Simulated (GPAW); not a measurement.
**BN: what the settings do to the optical spectrum**

Settings are changed, step by step, from a base run on BN. The cell comes from an older database entry, whose edges can differ from later determinations, mostly by under a per cent.

Program: GPAW 26.7.0. Level of theory: DFT, PBE, plane-wave PAW (GPAW data sets), scalar-relativistic, RPA, optical limit. Results are calculated unless marked as measured.

The database entry behind the starting cell has ideal inner coordinates that were not refined, so it need not match the best structure at ambient conditions.

### Step 1. Set-up

The structure is hexagonal, space group P6_3mc (No. 186). Conventional cell: a = 2.536 Å, b = 2.536 Å, c = 4.199 Å, α = 90.00°, β = 90.00°, γ = 120.00°. Nearest to N lie 4 B at 1.56 to 1.57 Å. Nearest to B lie 4 N at 1.56 to 1.57 Å. Farther neighbours and most contacts between anions are not listed.

### Step 2. Ground state

The self-consistent density comes first; it also tells whether there is a gap, which decides the occupations and the need for a Drude term.

This step: DFT, PBE, plane-wave PAW (GPAW data sets), scalar-relativistic, ground state (GPAW 26.7.0).

Input file gs.py:

```python
from ase import Atoms
from ase.dft.bandgap import bandgap
from gpaw import GPAW, PW, FermiDirac

atoms = Atoms(['N', 'N', 'B', 'B'],
              cell=[[2.53600000, 0.00000000, 0.00000000],
                    [-1.26800000, 2.19624042, 0.00000000],
                    [0.00000000, 0.00000000, 4.19900000]],
              scaled_positions=[[0.33333333, 0.66666667, 0.87500000],
                                [0.66666667, 0.33333333, 0.37500000],
                                [0.33333333, 0.66666667, 0.50000000],
                                [0.66666667, 0.33333333, 0.00000000]],
              pbc=[True, True, True])
atoms.calc = GPAW(mode=PW(400), xc='PBE', kpts={'size': (10, 10, 5), 'gamma': True},
                  occupations=FermiDirac(0.05), maxiter=150, txt='gs.txt')
print('energy (eV)', atoms.get_potential_energy())
print('Fermi level (eV)', atoms.calc.get_fermi_level())
print('valence electrons', atoms.calc.get_number_of_electrons())
print('gap (eV)', bandgap(atoms.calc, output=None)[0])
print('direct gap (eV)', bandgap(atoms.calc, direct=True, output=None)[0])
atoms.calc.write('gs.gpw')
```

Started as:

```console
OMP_NUM_THREADS=1 python gs.py
```

Numbers of over 12 decimals in the logs are rounded to 6 here.

Log:

```text
__  _  _
 | _ |_)|_||  |
 |__||  | ||/\| - 26.7.0

Versions:
  Python: 3.12.14
  ASE:    3.29.0
  Numpy:  2.5.5
  Scipy:  1.18.1
  Libxc:  7.0.0

Input parameters:
  mode=PW(ecut=400.0),
  kpts=MonkhorstPack(size=(10, 10, 5), gamma=True),
  maxiter=150,
  occupations=Occupations(name='fermi-dirac', width=0.05, fixmagmom=False),
  xc=XC(name='PBE')

Diagonalizing LCAO Hamiltonian
Converting LCAO to pw mode

        N
[...]
|         12 |        21.150 |     0.000 |
|         13 |        22.533 |     0.000 |

Gap: 4.988 eV
Transition (v -> c):
  (s=0, k=0, n=7, [0.00, 0.00, 0.00]) -> (s=0, k=115, n=8, [0.40, 0.30, 0.00])
Direct/indirect transitions are different
Direct gap: 7.993 eV
Transition at: (s=0, k=28, n=7, [0.10, 0.00, 0.00])

--- standard output ---
energy (eV) -30.811072
Fermi level (eV) 13.425984
valence electrons 16.0
gap (eV) 4.988189
direct gap (eV) 7.993016
[key lines of the parts left out:]
Converged in 8 steps
Free energy:     -30.811072
dipole moment: (0.000000, 0.000000, -4.370620)  # |e|*Ang
```

Wall time 12 s (1 thread of Arm Neoverse V2, shared host); peak memory 0.15 GiB.

This step gave:

- energy: -30.81 eV
- Fermi energy: 13.43 eV
- gap on the k-mesh: 4.988 eV
- direct gap on the mesh: 7.993 eV
- electrons: 16

There is a gap, 4.99 eV on this mesh (points off the mesh can give less), so no carriers' term is needed.

### Step 3. Bands for the response

The response needs many more empty bands than the density does.

This step: DFT, PBE, plane-wave PAW (GPAW data sets), scalar-relativistic, bands at fixed density (GPAW 26.7.0).

Input file nscf.py:

```python
from ase.dft.bandgap import bandgap
from gpaw import GPAW, FermiDirac

calc = GPAW('gs.gpw').fixed_density(kpts={'size': (12, 12, 6), 'gamma': True}, nbands=29, convergence={'bands': 23},
                                    occupations=FermiDirac(0.001), txt='nscf.txt')
print('gap (eV)', bandgap(calc, output=None)[0])
print('direct gap (eV)', bandgap(calc, direct=True, output=None)[0])
print('top band over the Fermi level (eV)', min(calc.get_eigenvalues(kpt=k)[22] for k in range(len(calc.get_ibz_k_points()))) - calc.get_fermi_level())
calc.write('full.gpw', mode='all')
```

Started as:

```console
OMP_NUM_THREADS=1 python nscf.py
```

Log:

```text
Diagonalizing LCAO Hamiltonian
Converting LCAO to pw mode
convergence criteria:
- Maximum integral of absolute [eigenst]ate change: 4e-08 eV^2 / valence electron
maximum number of iterations: 150

SCF iterations
|iter     |      energy | eigst |  dens |
|iter:   1||             | +2.59 |       |
|iter:   2||             | +0.87 |       |
|iter:   3||             | -0.93 |       |
|iter:   4||             | -2.50 |       |
|iter:   5||             | -4.15 |       |
|iter:   6||             | -5.56 |       |
|iter:   7||             | -7.05 |       |
|iter:   8||             | -8.09c|       |
SCF steps: 8
  __  _  _
 | _ |_)|_||  |
 |__||  | ||/\| - 26.7.0

Versions:
  Python: 3.12.14
  ASE:    3.29.0
  Numpy:  2.5.5
  Scipy:  1.18.1
  Libxc:  7.0.0

Input parameters:
  mode=PW(ecut=400.0),
  convergence={'bands': 23},
  gpts=array([12, 12, 20]),
  kpts=MonkhorstPack(size=(12, 12, 6), gamma=True),
  maxiter=150,
  nbands=29,
  occupations=Occupations(name='fermi-dirac', width=0.001, fixmagmom=False),
  parallel={},
  xc=XC(name='PBE')

--- standard output ---
gap (eV) 4.780509
direct gap (eV) 7.951797
top band over the Fermi level (eV) 23.516609
```

It took 36 s on 1 thread; peak memory 0.21 GiB.

Numbers from this step:

```
gap on the k-mesh      : 4.781 eV
direct gap on the mesh : 7.952 eV
```

### Step 4. Dielectric function, RPA

Local fields let the induced charge screen the field inside the cell, which as a rule lowers ε, most along directions where the density is uneven.

This step: DFT, PBE, plane-wave PAW (GPAW data sets), scalar-relativistic, RPA, optical limit (GPAW 26.7.0).

Input file df.py:

```python
from gpaw.response.df import DielectricFunction

df = DielectricFunction('full.gpw', frequencies={'type': 'nonlinear', 'domega0': 0.03, 'omega2': 8},
                        ecut=50,
                        eta=0.05,
                        nbands=23,
                        txt='df.txt')
for direction in ['x', 'z']:
    df.get_dielectric_function(xc='RPA', direction=direction, filename=f'df_{direction}.csv')
```

Started as:

```console
OMP_NUM_THREADS=1 python df.py
```

Log:

```text
Using integrator: PointIntegrator
NonLinearFrequencyDescriptor(from 0.000 to 56.140 eV, 480 points)
Nonperiodic BCs:  [False False False]
Using integrator: PointIntegrator
NonLinearFrequencyDescriptor(from 0.000 to 56.140 eV, 480 points)
Nonperiodic BCs:  [False False False]

Calculating chi0 body with:
    Ground state adapter containing:
    Number of spins: 1
    Number of kpoints: 864
    Number of irreducible kpoints: 242
    Number of completely occupied states: 8
    Number of partially occupied states: 8

    Linear response parametrization:
    q_c: [0.0, 0.0, 0.0]
[...]
Calculating chi0 optical extensions with:
    Ground state adapter containing:
    Number of spins: 1
    Number of kpoints: 864
    Number of irreducible kpoints: 242
    Number of completely occupied states: 8
    Number of partially occupied states: 8

    Linear response parametrization:
    Number of frequency points: 480
    Planewave cutoff: 50.0
    Number of bands: 23
    Number of planewaves: 23
    Broadening (eta): 0.05
Integrating chi0 head and wings.

Symmetries of q_c:
    Direct symmetries (Uq -> q): 2
    Indirect symmetries (TUq -> q): 2
In total 4 allowed symmetries.

242 groups of equivalent kpoints. 71.990741% reduction.

Integral kind: spectral function wings
```

Wall time 5.2 s (1 thread); peak memory 0.21 GiB.

Numbers from this step:

```
electronic dielectric constant ε∞, mean over x, y and z (by symmetry where fewer were run) : 4.660
```

The Im ε has structure finer than the step of the table below, so its rows give means over 0.5 eV, whole bins alone (the curve runs from 0 to 15.0 eV). Peaks (eV: height): E ∥ x 10.52: 17.1, 11.48: 17.6, 13.25: 8.26; E ∥ z 9.75: 12.7, 10.45: 21.2, 11.18: 12.8, 11.87: 12.1, 13.43: 11.4, 13.95: 8.83, 14.49: 7.82.

Sum at mesh points, not converged in k; values under the direct gap are tails of Lorentzian lines. The Im ε by photon energy; means over each step:

| photon energy (eV) | E ∥ x | E ∥ z |
| --- | --- | --- |
| 0.5 | 0.00115 | 0.00134 |
| 1.0 | 0.00233 | 0.00270 |
| 1.5 | 0.00357 | 0.00414 |
| 2.0 | 0.00488 | 0.00569 |
| 2.5 | 0.00632 | 0.00741 |
| 3.0 | 0.00793 | 0.00934 |
| 3.5 | 0.00976 | 0.0116 |
| 4.0 | 0.0119 | 0.0143 |
| 4.5 | 0.0145 | 0.0175 |
| 5.0 | 0.0176 | 0.0217 |
| 5.5 | 0.0215 | 0.0271 |
| 6.0 | 0.0267 | 0.0346 |
| 6.5 | 0.0338 | 0.0456 |
| 7.0 | 0.0443 | 0.0636 |
| 7.5 | 0.0622 | 0.101 |
| 8.0 | 0.154 | 0.405 |
| 8.5 | 0.502 | 2.03 |
| 9.0 | 1.10 | 4.28 |
| 9.5 | 2.60 | 7.41 |
| 10.0 | 5.48 | 8.17 |
| 10.5 | 14.5 | 15.5 |
| 11.0 | 10.5 | 11.0 |
| 11.5 | 14.3 | 9.75 |
| 12.0 | 11.3 | 9.32 |
| 12.5 | 9.30 | 6.66 |
| 13.0 | 7.27 | 6.73 |
| 13.5 | 7.53 | 9.58 |
| 14.0 | 6.80 | 6.46 |
| 14.5 | 6.54 | 6.09 |

### Step 5. Local-field cutoff, 15 eV

Local fields come from the short-wavelength part of the response; the cutoff sets how many plane waves describe it.

Input file df.py:

```python
from gpaw.response.df import DielectricFunction

df = DielectricFunction('full.gpw', frequencies={'type': 'nonlinear', 'domega0': 0.03, 'omega2': 8},
                        ecut=15,
                        eta=0.05,
                        nbands=23,
                        txt='df.txt')
for direction in ['z']:
    df.get_dielectric_function(xc='RPA', direction=direction, filename=f'df_{direction}.csv')
```

Started as:

```console
OMP_NUM_THREADS=1 python df.py
```

Log:

```text
Using integrator: PointIntegrator
NonLinearFrequencyDescriptor(from 0.000 to 56.140 eV, 480 points)
Nonperiodic BCs:  [False False False]
Using integrator: PointIntegrator
NonLinearFrequencyDescriptor(from 0.000 to 56.140 eV, 480 points)
Nonperiodic BCs:  [False False False]

Calculating chi0 body with:
    Ground state adapter containing:
    Number of spins: 1
    Number of kpoints: 864
    Number of irreducible kpoints: 242
    Number of completely occupied states: 8
    Number of partially occupied states: 8

    Linear response parametrization:
    q_c: [0.0, 0.0, 0.0]
[...]
Calculating chi0 optical extensions with:
    Ground state adapter containing:
    Number of spins: 1
    Number of kpoints: 864
    Number of irreducible kpoints: 242
    Number of completely occupied states: 8
    Number of partially occupied states: 8

    Linear response parametrization:
    Number of frequency points: 480
    Planewave cutoff: 15.0
    Number of bands: 23
    Number of planewaves: 3
    Broadening (eta): 0.05
Integrating chi0 head and wings.

Symmetries of q_c:
    Direct symmetries (Uq -> q): 2
    Indirect symmetries (TUq -> q): 2
In total 4 allowed symmetries.

242 groups of equivalent kpoints. 71.990741% reduction.

Integral kind: spectral function wings
```

Wall time 4.9 s (1 thread); peak memory 0.2 GiB.

Numbers from this step:

```
electronic dielectric constant ε∞ along z : 4.973
```

The local-field cutoff is low, so local fields may not be converged.

The Im ε has structure finer than the step of the table below, so its rows give means over 0.5 eV, whole bins alone (the curve runs from 0 to 15.0 eV). Peaks (eV: height): base run 9.75: 12.7, 10.45: 21.2, 11.18: 12.8, 11.87: 12.1, 13.43: 11.4, 13.95: 8.83, 14.49: 7.82; local-field cutoff, 15 eV 9.75: 13.7, 10.45: 25.0, 11.18: 14.4, 11.87: 12.6, 13.43: 12.4, 14.49: 8.23.

The runs together. Im ε against photon energy; means over each step:

| photon energy (eV) | base run | local-field cutoff, 15 eV |
| --- | --- | --- |
| 0.5 | 0.00134 | 0.00143 |
| 1.0 | 0.00270 | 0.00289 |
| 1.5 | 0.00414 | 0.00442 |
| 2.0 | 0.00569 | 0.00608 |
| 2.5 | 0.00741 | 0.00791 |
| 3.0 | 0.00934 | 0.00998 |
| 3.5 | 0.0116 | 0.0124 |
| 4.0 | 0.0143 | 0.0153 |
| 4.5 | 0.0175 | 0.0188 |
| 5.0 | 0.0217 | 0.0232 |
| 5.5 | 0.0271 | 0.0290 |
| 6.0 | 0.0346 | 0.0371 |
| 6.5 | 0.0456 | 0.0489 |
| 7.0 | 0.0636 | 0.0681 |
| 7.5 | 0.101 | 0.107 |
| 8.0 | 0.405 | 0.422 |
| 8.5 | 2.03 | 2.14 |
| 9.0 | 4.28 | 4.49 |
| 9.5 | 7.41 | 7.70 |
| 10.0 | 8.17 | 9.28 |
| 10.5 | 15.5 | 17.4 |
| 11.0 | 11.0 | 12.2 |
| 11.5 | 9.75 | 10.1 |
| 12.0 | 9.32 | 9.73 |
| 12.5 | 6.66 | 7.07 |
| 13.0 | 6.73 | 7.78 |
| 13.5 | 9.58 | 10.1 |
| 14.0 | 6.46 | 6.63 |
| 14.5 | 6.09 | 6.16 |

ε∞ along z goes from 4.80 to 4.97, at about the same cost with the bands' step included (this step alone took 4.9 s, against 5.2 s). The two runs hold different numbers of directions, so their times don't compare closely.

### Step 6. Broadening, 0.5 eV

The broadening is typed; it stands in for lifetimes and for the finite mesh, and it sets peak heights.

Input file df.py:

```python
from gpaw.response.df import DielectricFunction

df = DielectricFunction('full.gpw', frequencies={'type': 'nonlinear', 'domega0': 0.03, 'omega2': 8},
                        ecut=50,
                        eta=0.5,
                        nbands=23,
                        txt='df.txt')
for direction in ['x']:
    df.get_dielectric_function(xc='RPA', direction=direction, filename=f'df_{direction}.csv')
```

Started as:

```console
OMP_NUM_THREADS=1 python df.py
```

Log:

```text
Using integrator: PointIntegrator
NonLinearFrequencyDescriptor(from 0.000 to 56.140 eV, 480 points)
Nonperiodic BCs:  [False False False]
Using integrator: PointIntegrator
NonLinearFrequencyDescriptor(from 0.000 to 56.140 eV, 480 points)
Nonperiodic BCs:  [False False False]

Calculating chi0 body with:
    Ground state adapter containing:
    Number of spins: 1
    Number of kpoints: 864
    Number of irreducible kpoints: 242
    Number of completely occupied states: 8
    Number of partially occupied states: 8

    Linear response parametrization:
    q_c: [0.0, 0.0, 0.0]
[...]
Calculating chi0 optical extensions with:
    Ground state adapter containing:
    Number of spins: 1
    Number of kpoints: 864
    Number of irreducible kpoints: 242
    Number of completely occupied states: 8
    Number of partially occupied states: 8

    Linear response parametrization:
    Number of frequency points: 480
    Planewave cutoff: 50.0
    Number of bands: 23
    Number of planewaves: 23
    Broadening (eta): 0.5
Integrating chi0 head and wings.

Symmetries of q_c:
    Direct symmetries (Uq -> q): 2
    Indirect symmetries (TUq -> q): 2
In total 4 allowed symmetries.

242 groups of equivalent kpoints. 71.990741% reduction.

Integral kind: spectral function wings
```

Run time: 5.1 s. Hardware: 1 thread; peak memory 0.21 GiB.

Read-outs, printed or worked out from the files:

| Property | Result |
| --- | --- |
| electronic dielectric constant ε∞ along x | 4.587 |

The Im ε has structure finer than the step of the table below, so its rows give means over 0.5 eV, whole bins alone (the curve runs from 0 to 15.0 eV). Peaks (eV: height): base run 10.52: 17.1, 11.48: 17.6, 13.25: 8.26; broadening, 0.5 eV 11.48: 10.7.

The runs together. Im ε against photon energy; means over each step:

| photon energy (eV) | base run | broadening, 0.5 eV |
| --- | --- | --- |
| 0.5 | 0.00115 | 0.0115 |
| 1.0 | 0.00233 | 0.0232 |
| 1.5 | 0.00357 | 0.0355 |
| 2.0 | 0.00488 | 0.0486 |
| 2.5 | 0.00632 | 0.0629 |
| 3.0 | 0.00793 | 0.0789 |
| 3.5 | 0.00976 | 0.0971 |
| 4.0 | 0.0119 | 0.118 |
| 4.5 | 0.0145 | 0.144 |
| 5.0 | 0.0176 | 0.175 |
| 5.5 | 0.0215 | 0.213 |
| 6.0 | 0.0267 | 0.264 |
| 6.5 | 0.0338 | 0.333 |
| 7.0 | 0.0443 | 0.433 |
| 7.5 | 0.0622 | 0.590 |
| 8.0 | 0.154 | 0.871 |
| 8.5 | 0.502 | 1.37 |
| 9.0 | 1.10 | 2.25 |
| 9.5 | 2.60 | 3.74 |
| 10.0 | 5.48 | 6.32 |
| 10.5 | 14.5 | 9.18 |
| 11.0 | 10.5 | 10.1 |
| 11.5 | 14.3 | 10.6 |
| 12.0 | 11.3 | 9.76 |
| 12.5 | 9.30 | 8.61 |
| 13.0 | 7.27 | 7.55 |
| 13.5 | 7.53 | 6.96 |
| 14.0 | 6.80 | 6.51 |
| 14.5 | 6.54 | 6.08 |

ε∞ along x stays at 4.59, at about the same cost with the bands' step included (this step alone took 5.1 s, against 5.2 s). The two runs hold different numbers of directions, so their times don't compare closely.

### Step 7. Scissors of 1 eV

The gap is opened by hand; the transitions move up and the static response falls.

df.py: that of step 6 with these lines changed.

```diff
@@ -4,4 +4,5 @@
                         ecut=50,
-                        eta=0.5,
+                        eta=0.05,
                         nbands=23,
+                        eshift=1,
                         txt='df.txt')
```

Started as:

```console
OMP_NUM_THREADS=1 python df.py
```

Log:

```text
Using integrator: PointIntegrator
NonLinearFrequencyDescriptor(from 0.000 to 56.140 eV, 480 points)
Nonperiodic BCs:  [False False False]
Using integrator: PointIntegrator
NonLinearFrequencyDescriptor(from 0.000 to 56.140 eV, 480 points)
Nonperiodic BCs:  [False False False]

Calculating chi0 body with:
    Ground state adapter containing:
    Number of spins: 1
    Number of kpoints: 864
    Number of irreducible kpoints: 242
    Number of completely occupied states: 8
    Number of partially occupied states: 8

    Linear response parametrization:
    q_c: [0.0, 0.0, 0.0]
[...]
Calculating chi0 optical extensions with:
    Ground state adapter containing:
    Number of spins: 1
    Number of kpoints: 864
    Number of irreducible kpoints: 242
    Number of completely occupied states: 8
    Number of partially occupied states: 8

    Linear response parametrization:
    Number of frequency points: 480
    Planewave cutoff: 50.0
    Number of bands: 23
    Number of planewaves: 23
    Broadening (eta): 0.05
Integrating chi0 head and wings.

Symmetries of q_c:
    Direct symmetries (Uq -> q): 2
    Indirect symmetries (TUq -> q): 2
In total 4 allowed symmetries.

242 groups of equivalent kpoints. 71.990741% reduction.

Integral kind: spectral function wings
```

Run time: 5.1 s. Hardware: 1 thread; peak memory 0.21 GiB.

Numbers from this step:

```
electronic dielectric constant ε∞ along x : 4.337
```

(Continued in part 2 of 2.)

[Machine, clock and banner lines and Python warnings are left out of the logs.]

[Logs are printed without paths, hosts, clocks, repeated set-up lines and the standing remarks that a program may print on its own settings, such as how far it seeks lower states.]

[Hosts, paths, dates, database ids (printed as entryN), source tags and the programs' standing remarks are cut or masked in the printed files.]
